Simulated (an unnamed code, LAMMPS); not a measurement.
# A frame of liquid K(F,Br) from 1100 K, run at 300 K (94 atoms) in motion

How do the atoms of a frame of liquid K(F,Br) from 1100 K, run at 300 K (94 atoms) move, and what local order do they keep?

Calculated with the unnamed code; Kohn-Sham DFT, PBE, PAW (set soft_2), plane waves.

**1. Set-up**

The cell holds 94 atoms: 47 K, 18 F and 29 Br. Its edges and angles: a = 15.488 Å, b = 15.488 Å, c = 15.488 Å, α = 90.0°, β = 90.0°, γ = 90.0°. 94 atoms (47 K, 18 F, 29 Br) placed at random at 2.01 g/cm³, melted at 1800 K for 10 ps at fixed volume with the Lennard-Jones and Coulomb ion parameters for SPC/E (Joung and Cheatham, J. Phys. Chem. B 112, 9020 (2008)), full charges. Snapshot at the end of a hold of 20 ps at 1100 K and fixed volume.

What the set-up can't give: The network of bonds at the start is that of the classical potential that made the cell, and needn't be the one that DFT or experiment would give. The cell was made at 1100 K but the dynamics is set to 300 K: the trajectory isn't one at 1100 K. The ion parameters were fitted for water, not for melts, so the starting structure of this cell may lie well off the real melt's. Only the Γ point is sampled, in a cell whose shortest periodic width is 15 Å.

**2. How the cell was made**

A classical potential makes the cell.

This step: classical MD, Lennard-Jones and Coulomb ion parameters for SPC/E (Joung and Cheatham, J. Phys. Chem. B 112, 9020 (2008)), full charges (LAMMPS 22 Jul 2025 - Update 4).

Input file in.lmp:

```
# melt-quench of K47F18Br29
units metal
atom_style charge
boundary p p p
region box block 0 15.4877 0 15.4877 0 15.4877
create_box 3 box
mass 1 39.0983   # K
mass 2 18.9984   # F
mass 3 79.9040   # Br
create_atoms 1 random 47 495313 NULL overlap 2.2 maxtry 2000
create_atoms 2 random 18 495320 NULL overlap 2.2 maxtry 2000
create_atoms 3 random 29 495327 NULL overlap 2.2 maxtry 2000
pair_style lj/cut/coul/long 9.0
pair_modify mix arithmetic tail yes
pair_coeff 1 1 0.018634 2.8384   # K
pair_coeff 2 2 0.000321 4.0215   # F
pair_coeff 3 3 0.001169 4.9017   # Br
set type 1 charge 1
set type 2 charge -1
set type 3 charge -1
kspace_style pppm 1.0e-4
neigh_modify delay 0 every 1 check yes
thermo_style custom step time temp pe press density
thermo_modify norm yes
timestep 0.002
thermo 100
min_style cg
minimize 1e-4 1e-4 200 2000
reset_timestep 0
velocity all create 1800 495314 mom yes dist gaussian
fix lim all nve/limit 0.05
fix lan all langevin 1800 1800 0.2 495315 zero yes
thermo 500
run 1000 post no
# [... 10 lines left out ...]
compute msd all msd com yes
thermo 2500
fix md all nvt temp 1100 1100 0.2
run 10000 post no
print "== T1100: mean square displacement over the hold $(c_msd[4]:%.2f) A^2"
unfix md
uncompute msd
write_dump all custom T1100.dump id type xs ys zs modify sort id
```

On the command line:

```
$ lmp -in in.lmp -log none -nocite
```

Numbers of over 12 decimals in the logs are rounded to 6 here.

Output:

```text
LAMMPS (22 Jul 2025 - Update 4)
Created orthogonal box = (0 0 0) to (15.4877 15.4877 15.4877)
Created 47 atoms
Created 18 atoms
Created 29 atoms
PPPM initialization ...
  G vector (1/distance) = 0.30396698
  grid = 10 10 10
  estimated relative force accuracy = 8.4189984e-05
   Step          Time           Temp          PotEng         Press         Density
         0   0              0              1.7833685      485888.8       2.0099838
       100   0.2            0             -3.6652847     -7462.3014      2.0099838
       123   0.246          0             -3.684811      -8218.6449      2.0099838
[... 21 lines left out ...]
   Step          Time           Temp          PotEng         Press         Density
[... 5 lines left out ...]
   Step          Time           Temp          PotEng         Press         Density
[... 2 lines left out ...]
     12500   25             1157.0642     -3.5431803      3602.0443      2.0099838
     15000   30             1107.2717     -3.5575854      845.12308      2.0099838
     17500   35             1060.9887     -3.5419979      1233.3474      2.0099838
     18500   37             1075.5426     -3.5252001      5191.6331      2.0099838
== T1100: mean square displacement over the hold 29.07 A^2
```

**3. Dynamics started at 300 K**

A Nosé–Hoover thermostat steers the temperature while disturbing the dynamics little. The time step is 1.0 fs.

Input file input.yaml:

```yaml
crystal:
  lattice:
    - [15.4877, 0.0, 0.0]
    - [0.0, 15.4877, 0.0]
    - [0.0, 0.0, 15.4877]
  atoms:
    - { symbol: K, position: [0.42097, 0.42008, 0.45629] }
    - { symbol: K, position: [0.08509, 0.22186, 0.18439] }
    - { symbol: K, position: [0.64545, 0.11197, 0.53004] }
    - { symbol: K, position: [0.95264, 0.84702, 0.04782] }
    - { symbol: K, position: [0.64408, 0.52781, 0.52965] }
    - { symbol: K, position: [0.26135, 0.25228, 0.22557] }
    - { symbol: K, position: [0.87839, 0.03249, 0.37192] }
    - { symbol: K, position: [0.09337, 0.56248, 0.18984] }
    - { symbol: K, position: [0.84213, 0.105, 0.03455] }
    - { symbol: K, position: [0.68178, 0.27479, 0.33738] }
    - { symbol: K, position: [0.67345, 0.43636, 0.772] }
    - { symbol: K, position: [0.23663, 0.79614, 0.88115] }
    - { symbol: K, position: [0.4469, 0.18456, 0.02107] }
    - { symbol: K, position: [0.56778, 0.72844, 0.32884] }
    - { symbol: K, position: [0.48219, 0.14119, 0.72748] }
    - { symbol: K, position: [0.68853, 0.67403, 0.97577] }
    - { symbol: K, position: [0.39815, 0.36882, 0.68768] }
    - { symbol: K, position: [0.84302, 0.54024, 0.78721] }
    - { symbol: K, position: [0.68978, 0.87914, 0.54779] }
    - { symbol: K, position: [0.86323, 0.13586, 0.64654] }
    - { symbol: K, position: [0.16944, 0.7663, 0.54763] }
    - { symbol: K, position: [0.23458, 0.97105, 0.2607] }
    - { symbol: K, position: [0.91414, 0.36048, 0.6253] }
    - { symbol: K, position: [0.38666, 0.06077, 0.44149] }
    - { symbol: K, position: [0.27989, 0.35282, 0.98008] }
    - { symbol: K, position: [0.94268, 0.93191, 0.54193] }
    - { symbol: K, position: [0.1859, 0.42294, 0.41143] }
    - { symbol: K, position: [0.41085, 0.61158, 0.6557] }
    - { symbol: K, position: [0.07459, 0.56684, 0.8838] }
    - { symbol: K, position: [0.82132, 0.67642, 0.18917] }
    - { symbol: K, position: [0.85496, 0.44257, 0.0774] }
    - { symbol: K, position: [0.91491, 0.64966, 0.5393] }
    - { symbol: K, position: [0.16646, 0.21839, 0.53701] }
    - { symbol: K, position: [0.03174, 0.30845, 0.84327] }
    - { symbol: K, position: [0.31363, 0.69831, 0.27256] }
    - { symbol: K, position: [0.61572, 0.50844, 0.27753] }
    - { symbol: K, position: [0.14717, 0.43554, 0.67233] }
    - { symbol: K, position: [0.52526, 0.89466, 0.06412] }
    - { symbol: K, position: [0.39547, 0.5908, 0.9973] }
    - { symbol: K, position: [0.68275, 0.31402, 0.00487] }
    - { symbol: K, position: [0.09503, 0.05649, 0.73821] }
    - { symbol: K, position: [0.4115, 0.92441, 0.79839] }
    - { symbol: K, position: [0.00552, 0.83006, 0.77164] }
    - { symbol: K, position: [0.70699, 0.84898, 0.84438] }
    - { symbol: K, position: [0.01605, 0.78989, 0.31297] }
    - { symbol: K, position: [0.16358, 0.97825, 0.00552] }
    - { symbol: K, position: [0.98139, 0.28641, 0.43294] }
    - { symbol: F, position: [0.32665, 0.10346, 0.28844] }
    - { symbol: F, position: [0.51705, 0.49367, 0.63824] }
    - { symbol: F, position: [0.00815, 0.21916, 0.6648] }
    - { symbol: F, position: [0.7704, 0.01126, 0.49459] }
    - { symbol: F, position: [0.07507, 0.39546, 0.53452] }
    - { symbol: F, position: [0.08831, 0.84747, 0.92304] }
    - { symbol: F, position: [0.7193, 0.55978, 0.15306] }
    - { symbol: F, position: [0.14743, 0.27548, 0.33802] }
    - { symbol: F, position: [0.28672, 0.34381, 0.56034] }
    - { symbol: F, position: [0.54555, 0.59909, 0.41693] }
    - { symbol: F, position: [0.62513, 0.40494, 0.41656] }
    - { symbol: F, position: [0.7728, 0.47252, 0.64859] }
    - { symbol: F, position: [0.17298, 0.81075, 0.31091] }
    - { symbol: F, position: [0.97928, 0.44083, 0.76914] }
    - { symbol: F, position: [0.77383, 0.44031, 0.9327] }
    - { symbol: F, position: [0.98348, 0.68739, 0.15209] }
    - { symbol: F, position: [0.99109, 0.78315, 0.4802] }
    - { symbol: F, position: [0.955, 0.99118, 0.69873] }
    - { symbol: Br, position: [0.58032, 0.96257, 0.68886] }
    - { symbol: Br, position: [0.79364, 0.23059, 0.49127] }
    - { symbol: Br, position: [0.29288, 0.47507, 0.81886] }
    - { symbol: Br, position: [0.48711, 0.69763, 0.84899] }
    - { symbol: Br, position: [0.1132, 0.65084, 0.72326] }
    - { symbol: Br, position: [0.50136, 0.35808, 0.90037] }
    - { symbol: Br, position: [0.97985, 0.53143, 0.36035] }
    - { symbol: Br, position: [0.90966, 0.68396, 0.91678] }
    - { symbol: Br, position: [0.00315, 0.09445, 0.93722] }
    - { symbol: Br, position: [0.48187, 0.22208, 0.50754] }
    - { symbol: Br, position: [0.74694, 0.70461, 0.6962] }
    - { symbol: Br, position: [0.30499, 0.62617, 0.48334] }
    - { symbol: Br, position: [0.0904, 0.40219, 0.01005] }
    [... 10 atom lines left out ...]
    - { symbol: Br, position: [0.30311, 0.15928, 0.70577] }
    - { symbol: Br, position: [0.86079, 0.26049, 0.16879] }
    - { symbol: Br, position: [0.97642, 0.01195, 0.19758] }
    - { symbol: Br, position: [0.76921, 0.79241, 0.38646] }
    - { symbol: Br, position: [0.2226, 0.68281, 0.05662] }
    - { symbol: Br, position: [0.36108, 0.95291, 0.98202] }
kpoints:
  mp_grid: { grid: [1, 1, 1] }
hamiltonian:
  xc: pbe
scf:
  occupations: { method: fixed }
output:
  forces: true
  stress: true
md:
  timestep: 1.0
  n_steps: 48
  ensemble: nvt_nose_hoover
  temperature: 300
  initial_velocities: maxwell_boltzmann
  seed: 7528
```

On the command line:

```
$ dft run input.yaml --threads 4 --pin off --max-ram 8192MiB --backend cpu --events-out ev --progress --plain --runs-dir out
```

Output:

```text
Warning: md: disabling space-group detection — thermal motion breaks the input geometry's symmetry, so no spatial operation reduces the k-mesh or symmetrises the density; time reversal is kept, so that k and −k are solved as one point where they differ and the mesh holds both, and exact exchange and, on two spinor components, a DFT+U term hold to it where the run has them: [...]
Warning: output.stress: scf.convergence.dr2_threshold = 9.4e-8 eV (the default of an md: trajectory) is looser than the 9.4e-9 eV advised for a printed stress (1e-10 eV for each atom of the cell: 94). What an SCF threshold leaves in a stress goes as its square root, and in the free energy as the threshold itself, and one threshold admits the most on a small cell: [...]
Engine: dft, x86_64-unknown-linux-gnu
Pseudopotentials: kind: paw
Pseudopotential: K, paw, valence charge 9, recommended cutoff 420 eV (normal), K.paw
Pseudopotential: F, paw, valence charge 7, recommended cutoff 420 eV (normal), F.paw
Pseudopotential: Br, paw, valence charge 7, recommended cutoff 420 eV (normal), Br.paw
[... 5 lines on functional and potentials left out ...]
Crystal: 94 atoms, lattice volume = 3715.017 Å³
Basis set: ecut = 420 eV, 72599 PW (Γ), exchange–correlation on 216×216×216 points (8 copies of the dense FFT grid, shifted against one another)
Bands: 470, of which v1, the nominal top of the filled ones, is band 376 counted from 1 (375 counted from 0)
Symmetry: 1 space group operations
k-points: 1
[... 7 lines on functional and potentials left out ...]
Initial density: superposition of atomic densities (neutral atoms: chi_scale 0, normalization atom), corrected by the library's trained network
Initial wavefunctions: pseudopotential atomic-orbital guess
Functional: x = pbe(κ = 0.804, μ = 0.219515), c = pbe(β = 0.066725)
SCF iter   1: F=—  HF=-167668.700673 eV  |F-HF|=—  |Δ(HF+E_count)|=         —  Δρ=8.41e-4  dr2=9.72e-2  ethr=1.77e-3  ⟨swp⟩=5.0  Hψ=1360  notcnv=0  defer=88
preconditioner: auto → Resta (q_TF=auto, 2.091 Å⁻¹)  ε∞=2.3  [insulator: Δε(μ)=2.904 eV  Ē_g=13.302 eV  n_scr=586 (ndim 8)  ℏωp=15.2 eV  f_vac=0.255  ε∞_Penn≈2.3]
SCF iter   2: F=—  HF=-167668.686611 eV  |F-HF|=—  |Δ(HF+E_count)|=   1.41e-2  Δρ=4.47e-4  dr2=2.21e-2  ethr=1.29e-5  ⟨swp⟩=4.0  Hψ=823  notcnv=0  defer=92
SCF iter   3: F=—  HF=-167668.684074 eV  |F-HF|=—  |Δ(HF+E_count)|=   2.54e-3  Δρ=4.05e-4  dr2=6.61e-3  ethr=2.94e-6  ⟨swp⟩=3.0  Hψ=714  notcnv=0  defer=92
SCF iter   4: F=—  HF=-167668.683004 eV  |F-HF|=—  |Δ(HF+E_count)|=   1.07e-3  Δρ=1.80e-4  dr2=1.25e-3  ethr=8.78e-7  ⟨swp⟩=2.0  Hψ=713  notcnv=0  defer=92
SCF iter   5: F=—  HF=-167668.682877 eV  |F-HF|=—  |Δ(HF+E_count)|=   1.27e-4  Δρ=3.50e-5  dr2=7.90e-5  ethr=1.66e-7  ⟨swp⟩=2.0  Hψ=713  notcnv=0  defer=92
SCF iter   6: F=—  HF=-167668.687208 eV  |F-HF|=—  |Δ(HF+E_count)|=   4.33e-3  Δρ=1.40e-5  dr2=8.56e-6  ethr=1.05e-8  ⟨swp⟩=2.0  Hψ=802  notcnv=0  defer=92
SCF iter   7: F=—  HF=-167668.687215 eV  |F-HF|=—  |Δ(HF+E_count)|=   6.71e-6  Δρ=1.42e-5  dr2=4.89e-6  ethr=1.14e-9  ⟨swp⟩=2.0  Hψ=711  notcnv=0  defer=92
SCF iter   8: F=—  HF=-167668.687214 eV  |F-HF|=—  |Δ(HF+E_count)|=   8.69e-7  Δρ=2.23e-6  dr2=1.99e-7  ethr=6.50e-10  ⟨swp⟩=2.0  Hψ=705  notcnv=0  defer=92
SCF iter   9: F=-167668.687214 eV  HF=-167668.687214 eV  |F-HF|=1.22e-9  |Δ(HF+E_count)|=   2.29e-7  Δρ=6.89e-7  dr2=1.73e-8  ethr=1.25e-11  ⟨swp⟩=4.0  Hψ=1314  notcnv=0
SCF 1 converged in 9 iterations: F = -167668.687214 eV  dr2 = 1.73e-8
  greatest PAW one-centre occupation: 0.987 electrons in one spin orbital (limit 2), on the K atom at site 28 (counted from 0), in its partial waves of l = 0
md step     0: t =     0.00 fs  T =   300.0 K  F+E_penalty+E_count = -167668.68721441 eV  E_kin = 3.606354 eV  conserved = -167665.08086044 eV  P_inst = -0.3423 GPa  (9 SCF iters)
[...]
md step     1: t =     1.00 fs  T =   302.2 K  F+E_penalty+E_count = -167668.71307006 eV  E_kin = 3.632202 eV  conserved = -167665.08086783 eV  P_inst = -0.3401 GPa  (6 SCF iters)
[...]
md step     2: t =     2.00 fs  T =   304.6 K  F+E_penalty+E_count = -167668.74283167 eV  E_kin = 3.661949 eV  conserved = -167665.08087653 eV  P_inst = -0.3378 GPa  (6 SCF iters)
md step     3: t =     3.00 fs  T =   307.4 K  F+E_penalty+E_count = -167668.77637809 eV  E_kin = 3.695468 eV  conserved = -167665.08088607 eV  P_inst = -0.3355 GPa  (6 SCF iters)
md step     4: t =     4.00 fs  T =   310.5 K  F+E_penalty+E_count = -167668.81357589 eV  E_kin = 3.732619 eV  conserved = -167665.08089641 eV  P_inst = -0.3331 GPa  (6 SCF iters)
md step     5: t =     5.00 fs  T =   313.9 K  F+E_penalty+E_count = -167668.85427981 eV  E_kin = 3.773251 eV  conserved = -167665.08090604 eV  P_inst = -0.3306 GPa  (2 SCF iters)
md step     6: t =     6.00 fs  T =   317.5 K  F+E_penalty+E_count = -167668.89833320 eV  E_kin = 3.817197 eV  conserved = -167665.08091454 eV  P_inst = -0.3280 GPa  (2 SCF iters)
md step     7: t =     7.00 fs  T =   321.5 K  F+E_penalty+E_count = -167668.94556849 eV  E_kin = 3.864278 eV  conserved = -167665.08092352 eV  P_inst = -0.3254 GPa  (3 SCF iters)
md step     8: t =     8.00 fs  T =   325.6 K  F+E_penalty+E_count = -167668.99580777 eV  E_kin = 3.914304 eV  conserved = -167665.08093406 eV  P_inst = -0.3226 GPa  (2 SCF iters)
md step     9: t =     9.00 fs  T =   330.0 K  F+E_penalty+E_count = -167669.04886351 eV  E_kin = 3.967074 eV  conserved = -167665.08094629 eV  P_inst = -0.3198 GPa  (2 SCF iters)
md step    10: t =    10.00 fs  T =   334.6 K  F+E_penalty+E_count = -167669.10453926 eV  E_kin = 4.022379 eV  conserved = -167665.08095993 eV  P_inst = -0.3168 GPa  (6 SCF iters)
md step    11: t =    11.00 fs  T =   339.4 K  F+E_penalty+E_count = -167669.16263053 eV  E_kin = 4.080001 eV  conserved = -167665.08097313 eV  P_inst = -0.3138 GPa  (3 SCF iters)
md step    12: t =    12.00 fs  T =   344.4 K  F+E_penalty+E_count = -167669.22292565 eV  E_kin = 4.139713 eV  conserved = -167665.08098451 eV  P_inst = -0.3105 GPa  (2 SCF iters)
md step    13: t =    13.00 fs  T =   349.5 K  F+E_penalty+E_count = -167669.28520664 eV  E_kin = 4.201278 eV  conserved = -167665.08099680 eV  P_inst = -0.3072 GPa  (3 SCF iters)
md step    14: t =    14.00 fs  T =   354.7 K  F+E_penalty+E_count = -167669.34925043 eV  E_kin = 4.264451 eV  conserved = -167665.08101166 eV  P_inst = -0.3037 GPa  (3 SCF iters)
md step    15: t =    15.00 fs  T =   360.1 K  F+E_penalty+E_count = -167669.41482977 eV  E_kin = 4.328989 eV  conserved = -167665.08102706 eV  P_inst = -0.3001 GPa  (3 SCF iters)
md step    16: t =    16.00 fs  T =   365.6 K  F+E_penalty+E_count = -167669.48171461 eV  E_kin = 4.394642 eV  conserved = -167665.08104072 eV  P_inst = -0.2962 GPa  (2 SCF iters)
md step    17: t =    17.00 fs  T =   371.1 K  F+E_penalty+E_count = -167669.54967318 eV  E_kin = 4.461155 eV  conserved = -167665.08105257 eV  P_inst = -0.2923 GPa  (2 SCF iters)
md step    18: t =    18.00 fs  T =   376.7 K  F+E_penalty+E_count = -167669.61847328 eV  E_kin = 4.528272 eV  conserved = -167665.08106578 eV  P_inst = -0.2881 GPa  (3 SCF iters)
md step    19: t =    19.00 fs  T =   382.3 K  F+E_penalty+E_count = -167669.68788369 eV  E_kin = 4.595735 eV  conserved = -167665.08108186 eV  P_inst = -0.2837 GPa  (3 SCF iters)
md step    20: t =    20.00 fs  T =   387.9 K  F+E_penalty+E_count = -167669.75767523 eV  E_kin = 4.663292 eV  conserved = -167665.08109759 eV  P_inst = -0.2792 GPa  (7 SCF iters)
md step    21: t =    21.00 fs  T =   393.5 K  F+E_penalty+E_count = -167669.82762257 eV  E_kin = 4.730695 eV  conserved = -167665.08111129 eV  P_inst = -0.2745 GPa  (3 SCF iters)
md step    22: t =    22.00 fs  T =   399.1 K  F+E_penalty+E_count = -167669.89750492 eV  E_kin = 4.797696 eV  conserved = -167665.08112353 eV  P_inst = -0.2696 GPa  (3 SCF iters)
md step    23: t =    23.00 fs  T =   404.6 K  F+E_penalty+E_count = -167669.96710786 eV  E_kin = 4.864051 eV  conserved = -167665.08113591 eV  P_inst = -0.2645 GPa  (2 SCF iters)
[...]
md step    41: t =    41.00 fs  T =   477.5 K  F+E_penalty+E_count = -167670.99395249 eV  E_kin = 5.740302 eV  conserved = -167665.08124113 eV  P_inst = -0.1440 GPa  (2 SCF iters)
md step    42: t =    42.00 fs  T =   479.6 K  F+E_penalty+E_count = -167671.03359602 eV  E_kin = 5.765138 eV  conserved = -167665.08123604 eV  P_inst = -0.1366 GPa  (3 SCF iters)
md step    43: t =    43.00 fs  T =   481.4 K  F+E_penalty+E_count = -167671.07155314 eV  E_kin = 5.787531 eV  conserved = -167665.08122906 eV  P_inst = -0.1291 GPa  (2 SCF iters)
md step    44: t =    44.00 fs  T =   483.1 K  F+E_penalty+E_count = -167671.10795782 eV  E_kin = 5.807615 eV  conserved = -167665.08121984 eV  P_inst = -0.1218 GPa  (3 SCF iters)
md step    45: t =    45.00 fs  T =   484.6 K  F+E_penalty+E_count = -167671.14296568 eV  E_kin = 5.825547 eV  conserved = -167665.08120901 eV  P_inst = -0.1146 GPa  (2 SCF iters)
md step    46: t =    46.00 fs  T =   485.9 K  F+E_penalty+E_count = -167671.17675274 eV  E_kin = 5.841506 eV  conserved = -167665.08119802 eV  P_inst = -0.1075 GPa  (2 SCF iters)
md step    47: t =    47.00 fs  T =   487.1 K  F+E_penalty+E_count = -167671.20951344 eV  E_kin = 5.855695 eV  conserved = -167665.08118754 eV  P_inst = -0.1006 GPa  (3 SCF iters)
[...]
md step    48: t =    48.00 fs  T =   488.2 K  F+E_penalty+E_count = -167671.24145842 eV  E_kin = 5.868335 eV  conserved = -167665.08117617 eV  P_inst = -0.0939 GPa  (8 SCF iters)
SCF converged after 8 iterations
Free energy (F): -167671.241458 eV
Harris-Foulkes:  -167671.241458 eV  (|F-HF|=1.16e-9)
Internal energy: -167671.241458 eV  (E = F + TS)
E sigma→0 (E₀):  -167671.241458 eV
Fermi energy:    0.144248 eV
--- Per-component energies (eV) ---
  E_band       = -7650.110240
  E_kinetic    = 19538.533281
  E_local      = -62053.295179  (includes V_loc(G=0)·N_el)
  E_nonlocal   = 3945.683801
  E_hartree    = 23211.350212
  E_xc         = -15491.399012
  E_vxc        = -12632.157530  (∫ρ·V_xc dr)
  E_paw        = -105499.569260  (= ΣΔE_a)
  E_vpaw       = -2871.611105  (= ΣTr[D̂ρ^β])
  E_aug_tail   = 0.036840  (compensation charges beyond the density's cutoff)
  E_ewald      = -31322.582142
  E_smearing   = -0.000000  (= −TS)
  E_closure    = 0.000000  (closes the sum)
  Σ components = -167671.241458   (vs F -167671.241458, Δ=0.00e0)
--- Forces (eV/Å), atoms counted from 1 ---
  atom   1  K      0.29021264     0.25682808     0.04131062
  atom   2  K     -0.44414670     0.00481335    -0.20414641
  atom   3  K      0.47558751    -0.19148654    -0.12105693
  atom   4  K      0.16606088     0.11005806    -0.40392794
  atom   5  K      0.02117153    -0.33929268     0.14043566
  atom   6  K      0.01252388     0.54553141     0.07523197
  atom   7  K     -0.40148571     0.14099791    -0.11382079
  atom   8  K      0.04258992     0.08359697    -0.30890710
  atom   9  K     -0.06669416    -0.32802162     0.03793251
  atom  10  K      0.06489548    -0.02973643     0.04893353
  atom  11  K     -0.22674751    -0.05874148    -0.18944772
  atom  12  K     -0.32680781    -0.06932237    -0.07003823
  atom  13  K     -0.09944267     0.07054808     0.10843964
  atom  14  K      0.04698901     0.19677745    -0.14081404
[...]
atom  93  Br    -0.24625817    -0.28349240     0.21008115
  atom  94  Br    -0.64276392     0.21012752    -0.04008751
  max |Σ_I F_I| component: 9.79e-6 eV/Å
--- Stress (GPa, compression-positive) ---
       -0.407312      -0.015617       0.123705
       -0.015617       0.079051      -0.055968
        0.123705      -0.055968      -0.465118
  P = ⅓ Tr σ = -0.2645 GPa (-2.645 kbar)
--- MD trajectory: 48 steps, t = 0.0 → 48.0 fs ---
  final state: T = 488.2 K   F+E_penalty+E_count = -167671.24145842 eV   E_kin = 5.868335 eV
  conserved energy: peak-to-peak 3.870e-4 eV (4.118e-6 eV/atom) over 48.0 fs
```

Elapsed: 19 min, on 4 threads of AMD EPYC 7R43, shared host; peak memory 4.7 GiB.

The program notes that the SCF threshold is loose for the stress and it switched symmetry off.

[end of part 1 of 2]

[Logs are printed without paths, hosts, clocks, repeated set-up lines and the standing remarks that a program may print on its own settings, such as how far it seeks lower states.]

[Hosts, paths, dates, database ids (printed as entryN), source tags and the programs' standing remarks are cut or masked in the printed files.]
